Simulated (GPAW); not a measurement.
**BP: what the settings do to the optical spectrum**

How far do the settings move the optical read-outs of BP?

Program: GPAW 26.7.0. Level of theory: DFT, LDA, plane-wave PAW (GPAW data sets), scalar-relativistic, RPA, optical limit. Results are calculated unless marked as measured.

**1. Starting point**

The structure is cubic, space group F-43m (No. 216). The conventional cell has a = 4.538 Å, b = 4.538 Å, c = 4.538 Å, α = 90.00°, β = 90.00°, γ = 90.00°. P has 4 B at 1.97 Å nearest. Nearest to B lie 4 P at 1.97 Å. Farther neighbours are not listed.

Coordinates:

```cif
data_structure
_symmetry_space_group_name_H-M 'P 1'
_symmetry_Int_Tables_number 1
_cell_length_a 3.2089
_cell_length_b 3.2089
_cell_length_c 3.2089
_cell_angle_alpha 60.000
_cell_angle_beta 60.000
_cell_angle_gamma 60.000
_cell_volume 23.36
loop_
_atom_site_label
_atom_site_type_symbol
_atom_site_fract_x
_atom_site_fract_y
_atom_site_fract_z
_atom_site_occupancy
P1 P 0.75000 0.75000 0.75000 1
B2 B 0.00000 0.00000 0.00000 1
```

**2. Bands for the response**

At the fixed density, many empty bands are solved on the mesh of the response, since the spectrum sums over them.

This step: DFT, LDA, plane-wave PAW (GPAW data sets), scalar-relativistic, bands at fixed density (GPAW 26.7.0).

The input, nscf.py:

```python
from ase.dft.bandgap import bandgap
from gpaw import GPAW, FermiDirac

calc = GPAW('gs.gpw').fixed_density(kpts={'size': (13, 13, 13), 'gamma': True}, nbands=30, convergence={'bands': 24},
                                    occupations=FermiDirac(0.001), txt='nscf.txt')
print('gap (eV)', bandgap(calc, output=None)[0])
print('direct gap (eV)', bandgap(calc, direct=True, output=None)[0])
print('top band over the Fermi level (eV)', min(calc.get_eigenvalues(kpt=k)[23] for k in range(len(calc.get_ibz_k_points()))) - calc.get_fermi_level())
calc.write('full.gpw', mode='all')
```

On the command line:

```bash
$ OMP_NUM_THREADS=1 python nscf.py
```

Numbers of over 12 decimals in the logs are rounded to 6 here.

What it wrote:

```text
Diagonalizing LCAO Hamiltonian
Converting LCAO to pw mode
convergence criteria:
- Maximum integral of absolute [eigenst]ate change: 4e-08 eV^2 / valence electron
maximum number of iterations: 150

SCF iterations
|iter     |      energy | eigst |  dens |
|iter:   1||             | +3.46 |       |
|iter:   2||             | +1.72 |       |
|iter:   3||             | -0.47 |       |
[...]
|iter:   7||             | -6.05 |       |
|iter:   8||             | -6.90 |       |
|iter:   9||             | -7.55c|       |
SCF steps: 9
  __  _  _
 | _ |_)|_||  |
 |__||  | ||/\| - 26.7.0

Versions:
  Python: 3.12.14
  ASE:    3.29.0
  Numpy:  2.5.5
  Scipy:  1.18.1
  Libxc:  7.0.0

Input parameters:
  mode=PW(ecut=500.0),
  convergence={'bands': 24},
  gpts=array([18, 18, 18]),
  kpts=MonkhorstPack(size=(13, 13, 13), gamma=True),
  maxiter=150,
  nbands=30,
  occupations=Occupations(name='fermi-dirac', width=0.001, fixmagmom=False),
  parallel={},
  xc=XC(name='LDA')

--- standard output ---
gap (eV) 1.203905
direct gap (eV) 3.379134
top band over the Fermi level (eV) 37.816118
```

Elapsed: 25 s, on 1 thread of Arm Neoverse V2, shared host; peak memory 0.16 GiB.

Numbers from this step:

| Quantity | Value |
| --- | --- |
| gap on the k-mesh | 1.204 eV |
| direct gap on the mesh | 3.379 eV |

**3. Dielectric function, RPA**

Transitions between filled and empty bands, summed over the zone, give the optical response, so mesh, band count and broadening shape it.

The induced potential is part of this response.

This step: DFT, LDA, plane-wave PAW (GPAW data sets), scalar-relativistic, RPA, optical limit (GPAW 26.7.0).

The input, df.py:

```python
from gpaw.response.df import DielectricFunction

df = DielectricFunction('full.gpw', frequencies={'type': 'nonlinear', 'domega0': 0.03, 'omega2': 8},
                        ecut=50,
                        eta=0.15,
                        nbands=24,
                        txt='df.txt')
for direction in ['x']:
    df.get_dielectric_function(xc='RPA', direction=direction, filename=f'df_{direction}.csv')
```

On the command line:

```bash
$ OMP_NUM_THREADS=1 python df.py
```

What it wrote:

```text
Using integrator: PointIntegrator
NonLinearFrequencyDescriptor(from 0.000 to 62.066 eV, 492 points)
Nonperiodic BCs:  [False False False]
Using integrator: PointIntegrator
NonLinearFrequencyDescriptor(from 0.000 to 62.066 eV, 492 points)
Nonperiodic BCs:  [False False False]

Calculating chi0 body with:
    Ground state adapter containing:
    Number of spins: 1
    Number of kpoints: 2197
    Number of irreducible kpoints: 84
    Number of completely occupied states: 4
    Number of partially occupied states: 4

    Linear response parametrization:
    q_c: [0.0, 0.0, 0.0]
[...]
Calculating chi0 optical extensions with:
    Ground state adapter containing:
    Number of spins: 1
    Number of kpoints: 2197
    Number of irreducible kpoints: 84
    Number of completely occupied states: 4
    Number of partially occupied states: 4

    Linear response parametrization:
    Number of frequency points: 492
    Planewave cutoff: 50.0
    Number of bands: 24
    Number of planewaves: 15
    Broadening (eta): 0.15
Integrating chi0 head and wings.

Symmetries of q_c:
    Direct symmetries (Uq -> q): 24
    Indirect symmetries (TUq -> q): 24
In total 48 allowed symmetries.

84 groups of equivalent kpoints. 96.176604% reduction.

Integral kind: spectral function wings
```

Wall time 3.8 s (1 thread); peak memory 0.2 GiB.

Numbers from this step:

- electronic dielectric constant ε∞, mean over x, y and z (by symmetry where fewer were run): 9.094
- main peak of Im epsilon, first axis: 5.686 eV

The Im ε, E ∥ x has structure finer than the step of the table below, so its rows give means over 0.5 eV, whole bins alone (the curve runs from 0 to 14.0 eV). Peaks (eV: height): 5.66: 30.1, 6.55: 24.5.

Values under the direct gap are tails of Lorentzian lines. Table of Im ε, E ∥ x by photon energy; means over each step:

photon energy (eV), Im ε, E ∥ x and a bar:
```
      0.5        0.0 
      1.0        0.1 
      1.5        0.1 
      2.0        0.2 
      2.5        0.3 
      3.0        0.7 #
      3.5        2.4 ###
      4.0        5.0 ######
      4.5        7.8 ##########
      5.0       11.6 ##############
      5.5       24.6 ##############################
      6.0       20.7 #########################
      6.5       21.4 ##########################
      7.0       13.6 #################
      7.5        7.8 #########
      8.0        5.4 #######
      8.5        5.6 #######
      9.0        5.9 #######
      9.5        4.6 ######
     10.0        3.0 ####
     10.5        1.9 ##
     11.0        2.2 ###
     11.5        2.2 ###
     12.0        2.2 ###
     12.5        1.5 ##
     13.0        1.3 ##
     13.5        1.2 #
```

**4. Scissors of 0.4 eV**

A scissors shift moves all empty bands up rigidly, as a cheap stand-in for the quasiparticle correction.

Changes to df.py since step 3:

```diff
@@ -6,2 +6,3 @@
                         nbands=24,
+                        eshift=0.4,
                         txt='df.txt')
```

On the command line:

```bash
$ OMP_NUM_THREADS=1 python df.py
```

What it wrote:

```text
Using integrator: PointIntegrator
NonLinearFrequencyDescriptor(from 0.000 to 62.066 eV, 492 points)
Nonperiodic BCs:  [False False False]
Using integrator: PointIntegrator
NonLinearFrequencyDescriptor(from 0.000 to 62.066 eV, 492 points)
Nonperiodic BCs:  [False False False]

Calculating chi0 body with:
    Ground state adapter containing:
    Number of spins: 1
    Number of kpoints: 2197
    Number of irreducible kpoints: 84
    Number of completely occupied states: 4
    Number of partially occupied states: 4

    Linear response parametrization:
    q_c: [0.0, 0.0, 0.0]
[...]
Calculating chi0 optical extensions with:
    Ground state adapter containing:
    Number of spins: 1
    Number of kpoints: 2197
    Number of irreducible kpoints: 84
    Number of completely occupied states: 4
    Number of partially occupied states: 4

    Linear response parametrization:
    Number of frequency points: 492
    Planewave cutoff: 50.0
    Number of bands: 24
    Number of planewaves: 15
    Broadening (eta): 0.15
Integrating chi0 head and wings.

Symmetries of q_c:
    Direct symmetries (Uq -> q): 24
    Indirect symmetries (TUq -> q): 24
In total 48 allowed symmetries.

84 groups of equivalent kpoints. 96.176604% reduction.

Integral kind: spectral function wings
```

It took 3.8 s on 1 thread; peak memory 0.2 GiB.

This step gave:

| Item | Value |
| --- | --- |
| electronic dielectric constant ε∞, mean over x, y and z (by symmetry where fewer were run) | 8.601 |
| main peak of Im epsilon, first axis | 6.086 eV |

The Im ε has structure finer than the step of the table below, so its rows give means over 0.5 eV, whole bins alone (the curve runs from 0 to 14.0 eV). Peaks (eV: height): base run 5.66: 30.1, 6.55: 24.5; scissors of 0.4 eV 6.07: 30.1, 6.93: 24.4.

The runs together. The Im ε by photon energy; means over each step:

```tsv
photon energy (eV)	base run	scissors of 0.4 eV
0.5	0.0366	0.0294
1.0	0.0776	0.0617
1.5	0.129	0.101
2.0	0.203	0.153
2.5	0.330	0.232
3.0	0.672	0.377
3.5	2.42	0.854
4.0	5.03	3.15
4.5	7.84	5.15
5.0	11.6	8.64
5.5	24.6	13.2
6.0	20.7	26.6
6.5	21.4	19.0
7.0	13.6	20.9
7.5	7.79	12.5
8.0	5.40	6.89
8.5	5.60	5.21
9.0	5.89	5.94
9.5	4.56	5.65
10.0	2.97	4.23
10.5	1.95	2.71
11.0	2.20	1.93
11.5	2.20	2.21
12.0	2.16	2.23
12.5	1.47	2.06
13.0	1.27	1.39
13.5	1.17	1.26
```

ε∞ goes from 9.09 to 8.60 and the main peak goes from 5.69 to 6.09 eV, at about the same cost with the bands' step included (this step alone took 3.8 s, against 3.8 s).

**5. Scissors of 0.8 eV**

The gap is opened by hand; the transitions move up and the static response falls.

Changes to df.py since step 4:

```diff
@@ -6,3 +6,3 @@
                         nbands=24,
-                        eshift=0.4,
+                        eshift=0.8,
                         txt='df.txt')
```

On the command line:

```bash
$ OMP_NUM_THREADS=1 python df.py
```

What it wrote:

```text
Using integrator: PointIntegrator
NonLinearFrequencyDescriptor(from 0.000 to 62.066 eV, 492 points)
Nonperiodic BCs:  [False False False]
Using integrator: PointIntegrator
NonLinearFrequencyDescriptor(from 0.000 to 62.066 eV, 492 points)
Nonperiodic BCs:  [False False False]

Calculating chi0 body with:
    Ground state adapter containing:
    Number of spins: 1
    Number of kpoints: 2197
    Number of irreducible kpoints: 84
    Number of completely occupied states: 4
    Number of partially occupied states: 4

    Linear response parametrization:
    q_c: [0.0, 0.0, 0.0]
[...]
Calculating chi0 optical extensions with:
    Ground state adapter containing:
    Number of spins: 1
    Number of kpoints: 2197
    Number of irreducible kpoints: 84
    Number of completely occupied states: 4
    Number of partially occupied states: 4

    Linear response parametrization:
    Number of frequency points: 492
    Planewave cutoff: 50.0
    Number of bands: 24
    Number of planewaves: 15
    Broadening (eta): 0.15
Integrating chi0 head and wings.

Symmetries of q_c:
    Direct symmetries (Uq -> q): 24
    Indirect symmetries (TUq -> q): 24
In total 48 allowed symmetries.

84 groups of equivalent kpoints. 96.176604% reduction.

Integral kind: spectral function wings
```

It took 3.8 s on 1 thread; peak memory 0.2 GiB.

Read-outs, printed or worked out from the files:

| Item | Value |
| --- | --- |
| electronic dielectric constant ε∞, mean over x, y and z (by symmetry where fewer were run) | 8.165 |
| main peak of Im epsilon, first axis | 6.487 eV |

The Im ε has structure finer than the step of the table below, so its rows give means over 0.5 eV, whole bins alone (the curve runs from 0 to 14.0 eV). Peaks (eV: height): base run 5.66: 30.1, 6.55: 24.5; scissors of 0.8 eV 6.49: 30.1, 7.32: 24.4.

The runs together. The Im ε by photon energy; means over each step:

```tsv
photon energy (eV)	base run	scissors of 0.8 eV
0.5	0.0366	0.0240
1.0	0.0776	0.0501
1.5	0.129	0.0807
2.0	0.203	0.120
2.5	0.330	0.174
3.0	0.672	0.260
3.5	2.42	0.430
4.0	5.03	1.09
4.5	7.84	3.83
5.0	11.6	5.45
5.5	24.6	9.29
6.0	20.7	15.6
6.5	21.4	26.9
7.0	13.6	18.8
7.5	7.79	19.5
8.0	5.40	11.4
8.5	5.60	6.29
9.0	5.89	5.12
9.5	4.56	6.18
10.0	2.97	5.35
10.5	1.95	3.91
11.0	2.20	2.47
11.5	2.20	1.99
12.0	2.16	2.19
12.5	1.47	2.24
13.0	1.27	1.94
13.5	1.17	1.35
```

ε∞ goes from 9.09 to 8.17 and the main peak goes from 5.69 to 6.49 eV, at about the same cost with the bands' step included (this step alone took 3.8 s, against 3.8 s).

**6. Scissors of 1.2 eV**

Changes to df.py since step 5:

```diff
@@ -6,3 +6,3 @@
                         nbands=24,
-                        eshift=0.8,
+                        eshift=1.2,
                         txt='df.txt')
```

On the command line:

```bash
$ OMP_NUM_THREADS=1 python df.py
```

What it wrote:

```text
Using integrator: PointIntegrator
NonLinearFrequencyDescriptor(from 0.000 to 62.066 eV, 492 points)
Nonperiodic BCs:  [False False False]
Using integrator: PointIntegrator
NonLinearFrequencyDescriptor(from 0.000 to 62.066 eV, 492 points)
Nonperiodic BCs:  [False False False]

Calculating chi0 body with:
    Ground state adapter containing:
    Number of spins: 1
    Number of kpoints: 2197
    Number of irreducible kpoints: 84
    Number of completely occupied states: 4
    Number of partially occupied states: 4

    Linear response parametrization:
    q_c: [0.0, 0.0, 0.0]
[...]
Calculating chi0 optical extensions with:
    Ground state adapter containing:
    Number of spins: 1
    Number of kpoints: 2197
    Number of irreducible kpoints: 84
    Number of completely occupied states: 4
    Number of partially occupied states: 4

    Linear response parametrization:
    Number of frequency points: 492
    Planewave cutoff: 50.0
    Number of bands: 24
    Number of planewaves: 15
    Broadening (eta): 0.15
Integrating chi0 head and wings.

Symmetries of q_c:
    Direct symmetries (Uq -> q): 24
    Indirect symmetries (TUq -> q): 24
In total 48 allowed symmetries.

84 groups of equivalent kpoints. 96.176604% reduction.

Integral kind: spectral function wings
```

Wall time 3.8 s (1 thread); peak memory 0.2 GiB.

Numbers from this step:

| Item | Value |
| --- | --- |
| electronic dielectric constant ε∞, mean over x, y and z (by symmetry where fewer were run) | 7.783 |
| main peak of Im epsilon, first axis | 6.885 eV |

The Im ε has structure finer than the step of the table below, so its rows give means over 0.5 eV, whole bins alone (the curve runs from 0 to 14.0 eV). Peaks (eV: height): base run 5.66: 30.1, 6.55: 24.5; scissors of 1.2 eV 6.87: 30.1, 7.73: 24.4.

The runs together. The Im ε by photon energy; means over each step:

```tsv
photon energy (eV)	base run	scissors of 1.2 eV
0.5	0.0366	0.0200
1.0	0.0776	0.0414
1.5	0.129	0.0659
2.0	0.203	0.0961
2.5	0.330	0.136
3.0	0.672	0.194
3.5	2.42	0.290
4.0	5.03	0.495
4.5	7.84	1.40
5.0	11.6	4.40
5.5	24.6	6.12
6.0	20.7	9.84
6.5	21.4	18.5
7.0	13.6	25.5
7.5	7.79	19.9
8.0	5.40	17.4
8.5	5.60	10.2
9.0	5.89	5.93
9.5	4.56	5.16
10.0	2.97	6.24
10.5	1.95	5.09
11.0	2.20	3.59
11.5	2.20	2.26
12.0	2.16	2.08
12.5	1.47	2.18
13.0	1.27	2.24
13.5	1.17	1.79
```

ε∞ goes from 9.09 to 7.78 and the main peak goes from 5.69 to 6.88 eV, at about the same cost with the bands' step included (this step alone took 3.8 s, against 3.8 s).

(Part 1 of 2 ends here.)

[Machine, clock and banner lines and Python warnings are left out of the logs.]

[Logs are printed without paths, hosts, clocks, repeated set-up lines and the standing remarks that a program may print on its own settings, such as how far it seeks lower states.]

[Hosts, paths, dates, database ids (printed as entryN), source tags and the programs' standing remarks are cut or masked in the printed files.]
